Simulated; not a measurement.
# Strain and the band edges of SiO2

Wanted: volume and shear deformation potentials of SiO2, with elastic constants from the same runs. The cell was relaxed beforehand at this level; its volume lies 7.8 % over that of the starting entry.

Program: an electronic-structure code. Level of theory: DFT PBEsol, scalar-relativistic, plane waves, PAW; PAW set soft_1. Results are calculated unless marked as measured.

Report form: the programs' logs are mostly left out.

### 1. The structure

Symmetry: I-42d, No. 122, tetragonal system. The conventional cell has a = 4.980 Å, b = 4.980 Å, c = 7.338 Å, α = 90.00°, β = 90.00°, γ = 90.00°. Si has 4 O at 1.62 Å nearest. Nearest to O lie 2 Si at 1.62 Å. Farther neighbours and most contacts between anions are not listed.

### 2. Tight relaxation

The runs that follow take small differences, which need a base closer to rest than an ordinary relaxation gives.

input.yaml

```yaml
crystal:
  lattice:
    - [-2.4902225713, 2.4902225713, 3.6690358154]
    - [2.4902225713, -2.4902225713, 3.6690358154]
    - [2.4902225713, 2.4902225713, -3.6690358154]
  atoms:
    - { symbol: Si, position: [0.0, 0.0, 0.0] }
    - { symbol: Si, position: [0.75, 0.25, 0.5] }
    - { symbol: O, position: [0.9717891287, 0.625, 0.8467891287] }
    - { symbol: O, position: [0.375, 0.2217891287, 0.3467891287] }
    - { symbol: O, position: [0.7782108713, 0.125, 0.1532108713] }
    - { symbol: O, position: [0.875, 0.0282108713, 0.6532108713] }
kpoints:
  mp_grid: { grid: [6, 6, 6] }
hamiltonian:
  xc: pbesol
  pseudopotentials: { kind: paw, paw: { folder: soft_1 }, xc_functional: pbe }
scf:
  occupations: { method: fixed }
output:
  forces: true
  stress: true
  eigenvalues: true
basis:
  ecutwfc: 600.0
relax:
  adjacent_minimum: "off"
  f_tol: 0.001
  max_steps: 60
  cell: { stress_tol: 0.01 }
```

Command:

```
> dft run input.yaml --threads 8 --pin off --max-ram 16384MiB --backend cpu --events-out ev --progress --plain --runs-dir out
```

It took 5.7 s on 8 threads of Arm Neoverse V2, shared host; peak memory 0.5 GiB.

Little changed from the start: no atom moved by 0.005 Å and no cell edge by 0.1 %.

Numbers from this step:

```yaml
free_energy: -3493.2896 eV
pressure: -0.003921 GPa
energy_per_atom: -582.2149 eV
volume_per_atom: 15.17 Å³/atom
vbm_k: 0, 0, 0
cbm_k: 0, 0, 0
gap_on_the_ground_state_mesh: 5.819 eV
direct_gap_on_the_ground_state_mesh: 5.819 eV
```

### 3. Curvature at the band edges

Central differences along 13 directions give the curvature at each extremum. Two step lengths are used, which the caption names.

input.yaml

```yaml
crystal:
  lattice:
    - [-2.4907661602, 2.4907661602, 3.6679915824]
    - [2.4907661602, -2.4907661602, 3.6679915824]
    - [2.4907661602, 2.4907661602, -3.6679915824]
  atoms:
    - { symbol: Si, position: [0.0, 0.0, 0.0] }
    - { symbol: Si, position: [0.75, 0.25, 0.5] }
    - { symbol: O, position: [0.9717135009, 0.625, 0.8467135009] }
    - { symbol: O, position: [0.375, 0.2217135009, 0.3467135009] }
    - { symbol: O, position: [0.7782864991, 0.125, 0.1532864991] }
    - { symbol: O, position: [0.875, 0.0282864991, 0.6532864991] }
kpoints:
  mp_grid: { grid: [6, 6, 6] }
hamiltonian:
  xc: pbesol
  pseudopotentials: { kind: paw, paw: { folder: soft_1 }, xc_functional: pbe }
scf:
  occupations: { method: gaussian, width: 0.01 }
  n_extra_bands: 12
output:
  eigenvalues: true
  eigenstates:
    kpoints:
      - [0.0, 0.0, 0.0]
      - [-0.003171342, 0.003171342, 0.003171342]
      - [0.003171342, -0.003171342, 0.003171342]
      - [0.004670232, 0.004670232, -0.004670232]
      - [0.0, 0.0, 0.004484955]
      - [-0.004484955, 0.004484955, 0.0]
      - [0.001059875, 0.00554483, -0.001059875]
      - [-0.00554483, -0.001059875, 0.00554483]
      [... 98 more points cut here ...]
basis:
  ecutwfc: 600.0
checkpoint:
  read: start.run
  write: ck
  compress: false
  write_wavefunctions: false
  write_every: 100000
```

Wall time 5.7 s (8 threads); peak memory 0.54 GiB; 42 s of CPU time.

This step gave:

```yaml
free_energy: -3493.2898 eV
energy_per_atom: -582.2150 eV
gap: 5.819 eV
gap_on_the_ground_state_mesh: 5.820 eV
direct_gap_on_the_ground_state_mesh: 5.820 eV
least_direct_gap_at_the_extrema: 5.819 eV
```

Principal masses from central differences at 0.008 and 0.03 1/Å; none where several bands meet, where no mass tensor could be fitted or where the gap at the point is too small for a parabola. Band extrema:

```
      band  point  k1  k2  k3  valleys in the zone  degeneracy  E - E_VBM (eV)  direct gap there (eV)  m1 (m_e)  m2 (m_e)  m3 (m_e)  DOS mass of one valley (m_e)  conductivity mass (m_e)  non-parabolicity (1/eV)
conduction      Γ   0   0   0                    1           1           5.819                  5.819     0.542      0.55      0.55                         0.547                    0.547                        -
   valence      Γ   0   0   0                    1           2               0                  5.819         -         -         -                             -                        -                        -
```

The refined gap is 5.819 eV, within a few meV of the value on the ground-state mesh.

### 4. Strained cell: uniform, +0.5 %

Uniform scaling of the cell gives the volume potentials and the stiffness against it.

The cell differs from the one that the last finished run ended in (a 5.085 → 5.111 Å, b 5.085 → 5.111 Å, c 5.085 → 5.111 Å).

input.yaml

```yaml
crystal:
  lattice:
    - [-2.503219991, 2.503219991, 3.6863315403]
    - [2.503219991, -2.503219991, 3.6863315403]
    - [2.503219991, 2.503219991, -3.6863315403]
  atoms:
    - { symbol: Si, position: [0.0, 0.0, 0.0] }
    - { symbol: Si, position: [0.75, 0.25, 0.5] }
    - { symbol: O, position: [0.9717135009, 0.625, 0.8467135009] }
    - { symbol: O, position: [0.375, 0.2217135009, 0.3467135009] }
    - { symbol: O, position: [0.7782864991, 0.125, 0.1532864991] }
    - { symbol: O, position: [0.875, 0.0282864991, 0.6532864991] }
kpoints:
  mp_grid: { grid: [4, 4, 4] }
hamiltonian:
  xc: pbesol
  pseudopotentials: { kind: paw, paw: { folder: soft_1 }, xc_functional: pbe }
scf:
  occupations: { method: gaussian, width: 0.01 }
  n_extra_bands: 9
output:
  forces: true
  stress: true
  eigenvalues: true
  eigenstates: { kpoints: [[0.0, 0.0, 0.0], [0.0, 0.0, 0.0]] }
  write_potential: true
  volumetric_format: npy
basis:
  ecutwfc: 600.0
relax:
  adjacent_minimum: "off"
  f_tol: 0.002
  max_steps: 30
```

It took 3.3 s on 8 threads; peak memory 0.48 GiB; 20 s of CPU time.

Relaxation path:

```
step  energy less that of the first step (eV)  largest force component (eV/Å)
   1                                   0.0000                          0.1564
   2                                  -0.0026                          0.1299
   3                                  -0.0085                          0.0088
   4                                  -0.0085                          0.0015
```

Forces are held to the 8 operations that the run works with; a distortion that breaks them can't arise in this run.

The atoms that moved most (Å):

```
atom      dx      dy     dz  length
  O6   0.028   0.000  0.000   0.028
  O5   0.000   0.028  0.000   0.028
  O3   0.000  -0.028  0.000   0.028
  O4  -0.028   0.000  0.000   0.028
```

Final coordinates:

```
Si O
1.0
    -2.50322    2.50322    3.68633
     2.50322   -2.50322    3.68633
     2.50322    2.50322   -3.68633
Si O
2 4
Direct
  0.00000 0.00000 0.00000
  0.75000 0.25000 0.50000
  0.96614 0.62500 0.84114
  0.37500 0.21614 0.34114
  0.78386 0.12500 0.15886
  0.87500 0.03386 0.65886
```

A gap read on the k-mesh alone can miss the band edges.

From the run's Fermi level; bands 1 to 16 are filled. Levels at the listed points:

```
k1  k2  k3  band 14 (eV)  band 15 (eV)  band 16 (eV)  band 17 (eV)  band 18 (eV)  band 19 (eV)
 0   0   0         -3.53        -2.886        -2.886         2.886         5.776         7.319
 0   0   0         -3.53        -2.886        -2.886         2.886         5.776         7.319
```

The pressure is -0.35 GPa.

### 5. Strained cell: uniform, -0.5 %

The opposite sign, so that central differences cancel the even orders.

The cell differs from the one that the last finished run ended in (a 5.111 → 5.060 Å, b 5.111 → 5.060 Å, c 5.111 → 5.060 Å).

input.yaml, as its differences from that of step 4:

```diff
@@ -2,5 +2,5 @@
   lattice:
-    - [-2.503219991, 2.503219991, 3.6863315403]
-    - [2.503219991, -2.503219991, 3.6863315403]
-    - [2.503219991, 2.503219991, -3.6863315403]
+    - [-2.4783123294, 2.4783123294, 3.6496516245]
+    - [2.4783123294, -2.4783123294, 3.6496516245]
+    - [2.4783123294, 2.4783123294, -3.6496516245]
   atoms:
```

The job ended after 3.5 s (8 threads; peak memory 0.47 GiB).

The steps of the relaxation:

```
step  energy less that of the first step (eV)  largest force component (eV/Å)
   1                                   0.0000                          0.1632
   2                                  -0.0025                          0.1376
   3                                  -0.0086                          0.0084
   4                                  -0.0086                          0.0004
```

Forces are held to the 8 operations that the run works with; a distortion that breaks them can't arise in this run.

The atoms that moved most (Å):

```
atom      dx      dy     dz  length
  O3   0.000   0.026  0.000   0.026
  O4   0.026   0.000  0.000   0.026
  O6  -0.026   0.000  0.000   0.026
  O5   0.000  -0.026  0.000   0.026
```

Final coordinates:

```
Si O
1.0
    -2.47831    2.47831    3.64965
     2.47831   -2.47831    3.64965
     2.47831    2.47831   -3.64965
Si O
2 4
Direct
  0.00000 0.00000 0.00000
  0.75000 0.25000 0.50000
  0.97695 0.62500 0.85195
  0.37500 0.22695 0.35195
  0.77305 0.12500 0.14805
  0.87500 0.02305 0.64805
```

From the run's Fermi level; bands 1 to 16 are filled. Levels at the listed points:

```
k1  k2  k3  band 14 (eV)  band 15 (eV)  band 16 (eV)  band 17 (eV)  band 18 (eV)  band 19 (eV)
 0   0   0         -3.68        -2.933        -2.933         2.933         5.741         7.704
 0   0   0         -3.68        -2.933        -2.933         2.933         5.741         7.704
```

The pressure is 0.40 GPa.

### 6. Strained cell: along x, +0.5 %

A stretch along x gives the potentials and stresses for that axis.

The cell differs from the one that the last finished run ended in (a 5.060 → 5.092 Å, b 5.060 → 5.092 Å, c 5.060 → 5.092 Å, α 121.3 → 121.1°).

input.yaml, as its differences from that of step 5:

```diff
@@ -2,5 +2,5 @@
   lattice:
-    - [-2.4783123294, 2.4783123294, 3.6496516245]
-    - [2.4783123294, -2.4783123294, 3.6496516245]
-    - [2.4783123294, 2.4783123294, -3.6496516245]
+    - [-2.503219991, 2.4907661602, 3.6679915824]
+    - [2.503219991, -2.4907661602, 3.6679915824]
+    - [2.503219991, 2.4907661602, -3.6679915824]
   atoms:
```

Wall time 5.3 s (8 threads); peak memory 0.5 GiB; 34 s of CPU time.

Relaxation path:

```
step  energy less that of the first step (eV)  largest force component (eV/Å)
   1                                   0.0000                          0.1398
   2                                  -0.0006                          0.0847
   3                                  -0.0014                          0.0244
   4                                  -0.0014                          0.0006
   5                                  -0.0014                          0.0005
```

The run keeps the 4 symmetry operations that it works with, so distortions that break them were not tested.

The relaxed structure:

```
Si O
1.0
    -2.50322    2.49077    3.66799
     2.50322   -2.49077    3.66799
     2.50322    2.49077   -3.66799
Si O
2 4
Direct
  0.99965 0.99965 0.00000
  0.75035 0.25035 0.50000
  0.96972 0.62500 0.84472
  0.37500 0.21986 0.34486
  0.78028 0.12500 0.15528
  0.87500 0.03014 0.65514
```

From the run's Fermi level; bands 1 to 16 are filled. Levels at the listed points:

```
k1  k2  k3  band 14 (eV)  band 15 (eV)  band 16 (eV)  band 17 (eV)  band 18 (eV)  band 19 (eV)
 0   0   0        -3.579        -2.905        -2.902         2.902         5.763         7.419
 0   0   0        -3.579        -2.905        -2.902         2.902         5.763         7.419
```

The relaxation ends 0.2 meV an atom lower, with a largest force component of 5.4e-4 eV/Å.

### 7. Strained cell: along x, -0.5 %

The same strain reversed: the difference of the two runs gives the linear term.

The cell differs from the one that the last finished run ended in (a 5.092 → 5.079 Å, b 5.092 → 5.079 Å, c 5.092 → 5.079 Å, α 121.1 → 121.6°, γ 87.8 → 87.5°).

input.yaml, as its differences from that of step 6:

```diff
@@ -2,5 +2,5 @@
   lattice:
-    - [-2.503219991, 2.4907661602, 3.6679915824]
-    - [2.503219991, -2.4907661602, 3.6679915824]
-    - [2.503219991, 2.4907661602, -3.6679915824]
+    - [-2.4783123294, 2.4907661602, 3.6679915824]
+    - [2.4783123294, -2.4907661602, 3.6679915824]
+    - [2.4783123294, 2.4907661602, -3.6679915824]
   atoms:
```

Elapsed: 5.2 s, on 8 threads; peak memory 0.48 GiB; 33 s of CPU time.

Relaxation path:

```
step  energy less that of the first step (eV)  largest force component (eV/Å)
   1                                   0.0000                          0.1451
   2                                  -0.0005                          0.0878
   3                                  -0.0014                          0.0256
   4                                  -0.0014                          0.0001
   5                                  -0.0014                          0.0001
```

Forces are held to the 4 operations that the run works with; a distortion that breaks them can't arise in this run.

Final coordinates:

```xyz
6
Lattice="-2.4783 2.4908 3.6680 2.4783 -2.4908 3.6680 2.4783 2.4908 -3.6680" Properties=species:S:1:pos:R:3 pbc="T T T"
Si    0.0000    0.0000    0.0025
Si    0.0000    2.4908    1.8315
O     1.2392    2.9821    2.7510
O     0.4882    1.2454    0.9170
O    -1.2392    1.9995    2.7510
O    -0.4882    3.7361    0.9170
```

From the run's Fermi level; bands 1 to 16 are filled. Levels at the listed points:

```
k1  k2  k3  band 14 (eV)  band 15 (eV)  band 16 (eV)  band 17 (eV)  band 18 (eV)  band 19 (eV)
 0   0   0        -3.635        -2.919        -2.916         2.916         5.754         7.539
 0   0   0        -3.635        -2.919        -2.916         2.916         5.754         7.539
```

The relaxation ends 0.2 meV an atom lower, with a largest force component of 1.1e-4 eV/Å.

### 8. Strained cell: along z, +0.5 %

A stretch along z gives the potentials and stresses for that axis.

The cell differs from the one that the last finished run ended in (a 5.079 → 5.099 Å, b 5.079 → 5.099 Å, c 5.079 → 5.099 Å, β 121.3 → 121.5°).

input.yaml, as its differences from that of step 7:

```diff
@@ -2,5 +2,5 @@
   lattice:
-    - [-2.4783123294, 2.4907661602, 3.6679915824]
-    - [2.4783123294, -2.4907661602, 3.6679915824]
-    - [2.4783123294, 2.4907661602, -3.6679915824]
+    - [-2.4907661602, 2.4907661602, 3.6863315403]
+    - [2.4907661602, -2.4907661602, 3.6863315403]
+    - [2.4907661602, 2.4907661602, -3.6863315403]
   atoms:
```

Run time: 2.9 s. Hardware: 8 threads; peak memory 0.47 GiB.

(Continued in part 2 of 2.)

[Launcher and loader lines and one remark on files are left out of these logs.]

[Logs are printed without paths, hosts, clocks, repeated set-up lines and the standing remarks that a program may print on its own settings, such as how far it seeks lower states.]

[Hosts, paths, dates, database ids (printed as entryN), source tags and the programs' standing remarks are cut or masked in the printed files.]
